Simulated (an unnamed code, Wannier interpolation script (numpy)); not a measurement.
# Strain and the Hall conductivities of ZrTi

Aim: follow the Hall conductivities of ZrTi as the cell is strained.

Main program and level: unnamed code; PBE, plane waves, spinors with spin–orbit coupling; Wannier interpolation.

**1. Set-up**

It takes space group P-6m2 (No. 187, hexagonal). The conventional cell has a = 3.109 Å, b = 3.109 Å, c = 4.920 Å, α = 90.00°, β = 90.00°, γ = 120.00°. Nearest to Zr lie 6 Ti at 3.05 Å and 6 Zr at 3.11 Å. Nearest to Ti lie 6 Zr at 3.05 Å and 6 Ti at 3.11 Å. Farther neighbours are not listed.

The cell is taken from the Materials Project. The cell comes from a database of computed structures and need not be a phase that has been made.

**2. Self-consistent run, the unnamed code**

Without spin–orbit coupling the spin Hall conductivity of a non-magnetic crystal vanishes, so the run uses two-component states. It also sets the energy scale for the windows of the Wannier step. A path through the zone is solved too, as a test for the model.

File input.yaml:

```yaml
crystal:
  lattice:
    - [3.1089941869, 0.0, 0.0]
    - [-1.5544970934, 2.6924679461, 0.0]
    - [0.0, 0.0, 4.920467]
  atoms:
    - { symbol: Zr, position: [0.0, 0.0, 0.0] }
    - { symbol: Ti, position: [0.33333333, 0.66666667, 0.5] }
kpoints:
  mp_grid: { grid: [8, 8, 4] }
  band_path:
    path:
      - [0.0, 0.0, 0.0]
      - [0.5, 0.0, 0.0]
      - [0.3333333333, 0.3333333333, 0.0]
      - [0.0, 0.0, 0.0]
      - [0.0, 0.0, 0.5]
      - [0.5, 0.0, 0.5]
    npoints: 15
scf:
  occupations: { method: fermi_dirac, width: 0.05 }
  n_extra_bands: 30
  max_iter: 120
hamiltonian:
  xc: pbe
magnetization:
  noncollinear: true
  spin_orbit: true
output:
  write_bands: true
  eigenvalues: true
checkpoint:
  write: ck
```

Started as:

```console
> dft run input.yaml --threads 4 --pin off --max-ram 9216MiB --backend cpu --events-out ev --progress --plain --runs-dir out
```

Numbers of over 12 decimals in the logs are rounded to 6 here.

What it wrote:

```text
scf.n_extra_bands = 30 over 24 filled bands (N_el = 24.0): the run solves 54 bands
Engine: dft, x86_64-unknown-linux-gnu
Pseudopotentials: kind: paw_fr
Pseudopotential: Zr, paw_fr, valence charge 12, recommended cutoff 420 eV (normal), Zr.paw#standard-fr
Pseudopotential: Ti, paw_fr, valence charge 12, recommended cutoff 420 eV (normal), Ti.paw#standard-fr
Functional definition: PBE
[...]
k-point 0: bands = [... 20 lower, 14.2068, 14.2068, 14.2522, 14.2522, 14.3963, 14.3963, 14.5303, 14.5303, ... 26 higher]
  k-point 1: bands = [... 20 lower, 13.8102, 13.8102, 14.0741, 14.0785, 14.1025, 14.1025, 14.1329, 14.1329, ... 26 higher]
  k-point 2: bands = [... 20 lower, 13.5353, 13.5353, 13.6013, 13.6013, 14.1078, 14.1078, 14.1359, 14.1359, ... 26 higher]
  k-point 29: bands = [... 20 lower, 12.5740, 12.5860, 12.9160, 12.9349, 13.2826, 13.2897, 13.4967, 13.5328, ... 26 higher]
[key lines of the parts left out:]
SCF converged after 10 iterations
Magnetization: |M| = 0.0000 μB,  M = (+0.0000, +0.0000, +0.0000) μB
Free energy (F): -6684.296081 eV
Fermi energy:    13.534864 eV
```

Elapsed: 5.2 s, on 4 threads of AMD EPYC 9R14 (Zen 4), shared host; peak memory 0.73 GiB; 20 s of CPU time.

This step gave:

- Fermi energy: 13.53 eV

The run, held to time reversal, converged; its Fermi energy lies at 13.53 eV on this program's zero.

**3. The Wannier set**

The dense sums are done on a tight-binding model made from this coarse mesh. The frozen window covers the Fermi energy, where the model has to be best; the outer window reaches high to give the trial orbitals states to project on.

Trial orbitals: Zr 5s, Zr 5p, Zr 4d, Ti 4s, Ti 4p and Ti 3d (36 spinor functions). The windows are counted from the Fermi energy of the run before: outer to 33.1 eV above it, frozen to 3.0 eV.

input.yaml, the sections that differ from step 2:

```yaml
kpoints:
  mp_grid: { grid: [8, 8, 4] }
checkpoint:
  read: ck
output:
  wannier:
    kmesh: [5, 5, 3]
    projections:
      - { species: Zr, l: s, shell: 5 }
      - { species: Zr, l: p, shell: 5 }
      - { species: Zr, l: d, shell: 4 }
      - { species: Ti, l: s, shell: 4 }
      - { species: Ti, l: p, shell: 4 }
      - { species: Ti, l: d, shell: 3 }
    seedname: w
    disentanglement: { window: [7.53, 46.65], frozen_window: [7.53, 16.53] }
# crystal, scf, hamiltonian, magnetization: as in step 2
```

What it wrote:

```text
Zr: the file doesn't list 5p, so it is added from the neutral free atom; the dataset's partial waves leave at most 3.6e-4 of an orbital's norm unspanned inside its sphere
Ti: the file doesn't list 4p, so it is added from the neutral free atom; the dataset's partial waves leave at most 2.0e-3 of an orbital's norm unspanned inside its sphere
[...]
Crystal: 2 atoms, lattice volume = 41.189 Å³
[...]
k-point 0: bands = [... 20 lower, 14.2068, 14.2068, 14.2522, 14.2522, 14.3963, 14.3963, 14.5303, 14.5303, ... 26 higher]
  k-point 1: bands = [... 20 lower, 13.8102, 13.8102, 14.0741, 14.0785, 14.1025, 14.1025, 14.1329, 14.1329, ... 26 higher]
  k-point 2: bands = [... 20 lower, 13.5353, 13.5353, 13.6013, 13.6013, 14.1078, 14.1078, 14.1359, 14.1359, ... 26 higher]
  k-point 29: bands = [... 20 lower, 12.5740, 12.5860, 12.9160, 12.9349, 13.2825, 13.2897, 13.4967, 13.5328, ... 26 higher]
[key lines of the parts left out:]
SCF converged after 3 iterations
Magnetization: |M| = 0.0000 μB,  M = (+0.0000, +0.0000, +0.0000) μB
Free energy (F): -6684.296081 eV
Fermi energy:    13.534863 eV
```

Elapsed: 7.7 s, on 4 threads; peak memory 0.77 GiB; 23 s of CPU time.

The run wrote the overlaps, projections and energies for the next step.

**4. Sums over the zone**

Now the model is summed over the zone. Several meshes show the convergence; the finer ones use the symmetry of the state to skip equivalent points.

A script picks the subspace from the projections, lowers the spread by a short descent, and takes spin and orbital operators from the orthonormalised projections. Pairs of states closer than 0.02 eV are damped in the spin and orbital sums (the key broadening serves the optics alone). Meshes are rounded to multiples of the Wannier mesh, and the results are averaged over the point group, which imposes its zeros and equalities. The tops of the windows are set anew from the energies on the Wannier mesh. 

File berry.in:

```
seed = w
model = projections
fermi_energy = 13.53486
temperature = 300
threads = 4
electrons = 8
meshes = 25 25 15  50 50 30  75 75 45
reduce_mesh = true
outer_window = 7.53 46.17
frozen_window = 7.53 16.53
subspace_iterations = 15
spread_steps = 150
start = atomic
broadening = 0.2
plane = -0.5 -0.0 -0.5  1 0 0  0 0 1
plane_points = 61
node_window = 0.2
node_mesh = 14
bands_file = bands.tsv
path = 0 0 0  0.5 0 0  0.33333333 0.33333333 0  0 0 0  0 0 0.5  0.5 0 0.5
check_window = 1.5
```

Started as:

```console
> python berry.py berry.in
```

What it wrote:

```text
Wannier interpolation of Berry-phase quantities

 bands 84, functions 36, k-points 75 (5 5 3), neighbours 8
 states in the outer window: 64 to 67; frozen: 14 to 20
 subspace: Omega_I = 36.7947 A^2 after 15 iterations; least singular value of the projections 5.75e-02; spread descent 150 steps; share on the trial orbitals 0.9883
 total spread 47.6296 A^2
   n      centre (A)                     spread (A^2)
   1   -0.3761    0.5332    0.4892     1.5753
   2   -0.4683    0.4507   -0.5170     1.5578
   3   -0.3501    0.4458   -0.5715     1.5454
   4   -0.4838    0.4270    0.5843     1.5510
   5    0.6401    0.2572    0.4758     1.5558
   6    0.5873    0.2997   -0.5240     1.5413
[...]
sums are averaged over 24 operations of the point group (12 with time reversal)
 Fermi level of the model for 8 electrons at 300 K: 13.5079 eV (-27 meV from the typed one)

 bands on the path within 1.5 eV of the Fermi level: miss against the run's own, r.m.s. 36.3 meV, largest 282 meV (1582 levels)
 model ready after 15 s

 anomalous Hall conductivity at the Fermi level (S/cm)
   mesh            T = 0: yz          zx          xy    |  T: yz          zx          xy       seconds   points summed
   25   25   15          0.0         0.0         0.0  |         0.0         0.0         0.0       4.4      9375
   50   50   30          0.0         0.0         0.0  |         0.0         0.0         0.0       3.0      6300
   75   75   45          0.0         0.0         0.0  |         0.0         0.0         0.0       7.4     16200
 mesh 25 25 15: spin Hall z:xy x:yz y:zx    -170.3     -10.5      54.4; orbital    2797.7    5140.0    4148.1; Nernst   0.000   0.000   0.000
 mesh 50 50 30: spin Hall z:xy x:yz y:zx    -176.0      11.7      40.0; orbital    2819.6    5123.8    4122.6; Nernst   0.000   0.000   0.000
 mesh 75 75 45: spin Hall z:xy x:yz y:zx    -176.4      13.4      40.4; orbital    2818.9    5124.7    4122.8; Nernst   0.000   0.000   0.000
 largest part removed by the averaging on the shifted mesh 25 25 15 (noise of model and mesh): ahc 6, shc 22, ohc 39

 at the Fermi level, T = 300 K: states below 8.000, density of states 1.971 /eV a cell
[...]
plasma energies xx yy zz (eV):    3.637    3.637    3.099
[...]
spin Hall conductivity ((hbar/e) S/cm); rows current, columns field
   x         0.0        0.0        0.0
             0.0        0.0       13.4
             0.0      -40.4        0.0
   y         0.0        0.0      -13.4
             0.0        0.0        0.0
            40.4        0.0        0.0
   z         0.0     -176.4        0.0
           176.4        0.0        0.0
             0.0        0.0        0.0
 orbital (atom-centred) Hall conductivity ((hbar/e) S/cm); rows current, columns field
   x         0.0        0.0        0.0
             0.0        0.0     5124.7
             0.0    -4122.8        0.0
   y         0.0        0.0    -5124.7
             0.0        0.0        0.0
          4122.8        0.0        0.0
   z         0.0     2818.9        0.0
         -2818.9        0.0        0.0
             0.0        0.0        0.0
[...]
curvature map on 61 x 61 points: largest |Omega| x y z (A^2)       32.9       85.4       39.1

 touching points of neighbouring bands within 0.2 eV: 40 found (5 s; the search isn't exhaustive)
    k (fractional)              lower band  E-EF (eV)  Chern number
  -0.1627   0.0421   0.3978        7      -0.006 line or unresolved
  -0.1912   0.0926  -0.1324        7      -0.087 line or unresolved
  -0.4547  -0.1249  -0.2724        9       0.177 line or unresolved
   0.0000   0.0000  -0.3333        5       0.078 line or unresolved
   0.0713   0.0949   0.0203        7       0.098 line or unresolved
  -0.1400   0.3057  -0.4866        9       0.168 line or unresolved
  -0.0108  -0.1255  -0.3847        7       0.076 line or unresolved
  -0.1488   0.1237  -0.3935        7       0.032 line or unresolved
   0.1855  -0.1447   0.4369        7      -0.195 line or unresolved
  -0.0262   0.0152   0.3249        5       0.061 line or unresolved
   0.0000   0.0000   0.3333        5       0.078 line or unresolved
  -0.3492  -0.3501  -0.2773       10       0.068       -1
   0.3456   0.2160  -0.4976       11       0.152 line or unresolved
  -0.4521  -0.1330   0.2492        9       0.173 line or unresolved
  -0.1806   0.3175   0.4905        9       0.155 line or unresolved
   0.1831  -0.1048   0.1066        7      -0.049 line or unresolved
   0.0499  -0.0639   0.3015        5      -0.039 line or unresolved
   0.1714  -0.3155  -0.4811        9       0.141 line or unresolved
   0.2166   0.4109  -0.4993       11       0.121 line or unresolved
   0.1486  -0.3165   0.4829        9       0.137 line or unresolved
   0.3131   0.3442  -0.2208       11       0.159 line or unresolved
   0.1450   0.0242   0.0166        6      -0.048 line or unresolved
  -0.2499  -0.2639  -0.4772       11       0.102 line or unresolved
   0.0641  -0.1874   0.0087        6      -0.097 line or unresolved
  -0.3006  -0.4682   0.4917       11       0.112 line or unresolved
  -0.0517   0.1789   0.0184        6      -0.054 line or unresolved
  -0.3512  -0.3449   0.2907       11       0.068       +1
  -0.3831  -0.3076  -0.2405       11       0.144 line or unresolved
   0.3821   0.3083  -0.2413       11       0.147 line or unresolved
  -0.2691  -0.4642  -0.3790       11       0.164 line or unresolved
   0.4009   0.2208   0.5000       11       0.101 line or unresolved
  -0.3483  -0.3079   0.2821       10       0.062 line or unresolved
   0.3436   0.3216   0.2792       10       0.053 line or unresolved
   0.3226   0.3420   0.2787       10       0.055 line or unresolved
   0.1415  -0.1664   0.0118        6      -0.020 line or unresolved
   0.3140   0.3441  -0.2868       10       0.052 line or unresolved
  -0.0946   0.1969  -0.0101        6      -0.144 line or unresolved
   0.0494  -0.1782  -0.0182        6      -0.053 line or unresolved
  -0.1398  -0.0373  -0.0144        6      -0.075 line or unresolved
   0.1793  -0.1330  -0.0123        6      -0.068 line or unresolved

 done after 38 s
```

It took 38 s on 4 threads; peak memory 0.4 GiB.

Counting electrons on the dense mesh moves the Fermi energy by -27 meV from the typed one; the mesh and smearing of the self-consistent run and the miss of the model all enter. All sums of the script use the moved value.

The model follows the run's bands within 1.5 eV of the Fermi energy to 36 meV r.m.s. and 282 meV at worst, inside the 50 and 400 meV that were set as limits.

On the meshes from coarse to fine the spin Hall component z:xy at 300 K reads -170, -176 and -176 (hbar/e) S/cm. The last step changes it by under 1 %, so at the Fermi energy the sum has settled for this model.

T = 300 K, mesh [75, 75, 45]. Table of spin Hall conductivity by shift of the Fermi energy, zero at the neutral filling; values in (hbar/e) S/cm:

| shift of the Fermi energy (eV) | z:xy | x:yz | y:zx |
| --- | --- | --- | --- |
| -1.50 | 103 | 198 | 69.1 |
| -1.40 | 127 | 182 | 42.3 |
| -1.35 | 83.1 | 170 | 31.4 |
| -1.25 | -76 | 109 | -16.1 |
| -1.20 | -119 | 78.5 | -29 |
| -1.10 | -135 | 105 | 2 |
| -1.00 | -51.2 | 114 | 61.6 |
| -0.95 | -17.5 | 117 | 106 |
| -0.85 | 3.6 | 126 | 209 |
| -0.75 | -47.8 | 78.7 | 211 |
| -0.70 | -71.8 | 60.4 | 176 |
| -0.60 | -117 | -25.4 | 81.8 |
| -0.55 | -146 | -10.4 | 91.4 |
| -0.45 | -164 | 16.6 | 130 |
| -0.35 | -132 | 44.3 | 97.5 |
| -0.30 | -154 | 2.8 | 11.9 |
| -0.20 | -200 | 5.2 | 26.6 |
| -0.10 | -167 | 17.4 | 59.8 |
| -0.05 | -160 | 18.5 | 63.8 |
| 0.00 | -176 | 13.4 | 40.4 |
| 0.05 | -191 | 6.3 | -42.6 |
| 0.10 | -116 | -33.5 | -129 |
| 0.20 | -48.9 | -228 | -101 |
| 0.30 | -55.2 | -379 | -7 |
| 0.35 | -70.6 | -416 | 5.9 |
| 0.45 | -142 | -463 | -27.9 |
| 0.55 | -394 | -502 | -122 |
| 0.60 | -532 | -586 | -214 |
| 0.70 | -576 | -905 | -490 |
| 0.75 | -456 | -901 | -477 |
| 0.85 | -245 | -632 | -304 |
| 0.95 | -181 | -272 | -57.2 |
| 1.00 | -90.2 | -229 | -53.9 |
| 1.10 | 43.2 | -255 | -112 |
| 1.20 | 67.7 | -308 | -120 |
| 1.25 | 53.5 | -270 | -78.3 |
| 1.35 | 13.4 | -324 | -91.9 |
| 1.40 | 42.1 | -340 | -71.8 |
| 1.50 | 48 | -165 | 125 |

**5. SCF on spinors, the unnamed code**

The cell is changed (axial strain +0.040, counted from the unstrained cell), and the chain is run anew.

The cell differs from the one that the last finished run ended in (a 3.109 → 3.049 Å, b 3.109 → 3.049 Å, c 4.920 → 5.117 Å).

input.yaml, the sections that differ from step 3:

```yaml
crystal:
  lattice:
    - [3.04861962, 0.0, 0.0]
    - [-1.52430981, 2.64018204, 0.0]
    - [0.0, 0.0, 5.11728568]
  atoms:
    - { symbol: Zr, position: [0.0, 0.0, 0.0] }
    - { symbol: Ti, position: [0.33333333, 0.66666667, 0.5] }
kpoints:
  mp_grid: { grid: [8, 8, 4] }
  band_path:
    path:
      - [0.0, 0.0, 0.0]
      - [0.4999999998, 2.0e-10, 0.0]
      - [0.3333333332, 0.3333333337, 0.0]
      - [0.0, 0.0, 0.0]
      - [0.0, 0.0, 0.5]
      - [0.4999999998, 2.0e-10, 0.5]
    npoints: 15
output:
  write_bands: true
  eigenvalues: true
checkpoint:
  write: ck
# scf, hamiltonian, magnetization: as in step 3
```

Started as:

```console
> dft run input.yaml --threads 4 --pin off --max-ram 9216MiB --backend cpu --events-out ev --progress --plain --runs-dir out
```

What it wrote:

```text
[...]
Crystal: 2 atoms, lattice volume = 41.189 Å³
Basis set: ecut = 420 eV, 785 PW (Γ)
Bands: 54, of which v1, the nominal top of the filled ones, is band 24 counted from 1 (23 counted from 0)
Symmetry: 12 space group operations + 12 with time reversal
[...]
k-points: 30 of 256 (time reversal used)
Projection manifold: j_resolved (fully-relativistic pseudo-atomic orbitals)
[...]
k-point 0: bands = [... 20 lower, 13.9911, 13.9911, 14.0561, 14.0561, 14.2608, 14.2608, 14.3058, 14.3058, ... 26 higher]
  k-point 1: bands = [... 20 lower, 13.4847, 13.4847, 13.7533, 13.7533, 14.1990, 14.2004, 14.2402, 14.2402, ... 26 higher]
  k-point 2: bands = [... 20 lower, 13.1821, 13.1821, 13.4261, 13.4261, 14.2108, 14.2108, 14.2422, 14.2422, ... 26 higher]
  k-point 29: bands = [... 20 lower, 12.6200, 12.6313, 12.9240, 12.9389, 13.2581, 13.2646, 13.5237, 13.5630, ... 26 higher]
[key lines of the parts left out:]
SCF converged after 9 iterations
Magnetization: |M| = 0.0000 μB,  M = (+0.0000, +0.0000, +0.0000) μB
Free energy (F): -6684.262622 eV
Fermi energy:    13.481971 eV
```

Run time: 5.2 s. Hardware: 4 threads; peak memory 0.73 GiB; 19 s of CPU time.

This step gave:

* Fermi energy: 13.48 eV

The run, held to time reversal, converged; its Fermi energy lies at 13.48 eV on this program's zero.

**6. Wannier functions**

The Wannier step is made anew for this run.

Trial orbitals: Zr 5s, Zr 5p, Zr 4d, Ti 4s, Ti 4p and Ti 3d (36 spinor functions). The windows are counted from the Fermi energy of the run before: outer to 33.1 eV above it, frozen to 3.0 eV.

input.yaml, the sections that differ from step 5:

```yaml
kpoints:
  mp_grid: { grid: [8, 8, 4] }
checkpoint:
  read: ck
output:
  wannier:
    kmesh: [5, 5, 3]
    projections:
      - { species: Zr, l: s, shell: 5 }
      - { species: Zr, l: p, shell: 5 }
      - { species: Zr, l: d, shell: 4 }
      - { species: Ti, l: s, shell: 4 }
      - { species: Ti, l: p, shell: 4 }
      - { species: Ti, l: d, shell: 3 }
    seedname: w
    disentanglement: { window: [7.53, 46.59], frozen_window: [7.53, 16.48] }
# crystal, scf, hamiltonian, magnetization: as in step 5
```

What it wrote:

```text
[...]
Crystal: 2 atoms, lattice volume = 41.189 Å³
Basis set: ecut = 420 eV, 785 PW (Γ)
Bands: 54, of which v1, the nominal top of the filled ones, is band 24 counted from 1 (23 counted from 0)
Symmetry: 12 space group operations + 12 with time reversal
[...]
k-points: 30 of 256 (time reversal used)
Projection manifold: j_resolved (fully-relativistic pseudo-atomic orbitals)
[...]
k-point 0: bands = [... 20 lower, 13.9911, 13.9911, 14.0561, 14.0561, 14.2608, 14.2608, 14.3058, 14.3058, ... 26 higher]
  k-point 1: bands = [... 20 lower, 13.4847, 13.4847, 13.7533, 13.7533, 14.1990, 14.2004, 14.2402, 14.2402, ... 26 higher]
  k-point 2: bands = [... 20 lower, 13.1821, 13.1821, 13.4261, 13.4261, 14.2108, 14.2108, 14.2422, 14.2422, ... 26 higher]
  k-point 29: bands = [... 20 lower, 12.6200, 12.6313, 12.9240, 12.9389, 13.2581, 13.2646, 13.5237, 13.5630, ... 26 higher]
[key lines of the parts left out:]
SCF converged after 3 iterations
Magnetization: |M| = 0.0000 μB,  M = (+0.0000, +0.0000, +0.0000) μB
Free energy (F): -6684.262622 eV
Fermi energy:    13.481965 eV
```

Run time: 7.7 s. Hardware: 4 threads; peak memory 0.78 GiB.

The run wrote the overlaps, projections and energies for the next step.

(Part 1 of 2 ends here.)

[Logs and program files are shortened in this print: banners, set-up blocks, solver, clock and traceback lines can be left out without a mark of their own.]

[Logs are printed without paths, hosts, clocks, repeated set-up lines and the standing remarks that a program may print on its own settings, such as how far it seeks lower states.]

[Hosts, paths, dates, database ids (printed as entryN), source tags and the programs' standing remarks are cut or masked in the printed files.]

[Where a cell is said to come from a database of computed structures, the database is the Materials Project.]

[Lattice constants of own cells that a recipe calls measured were typed without a cited source.]
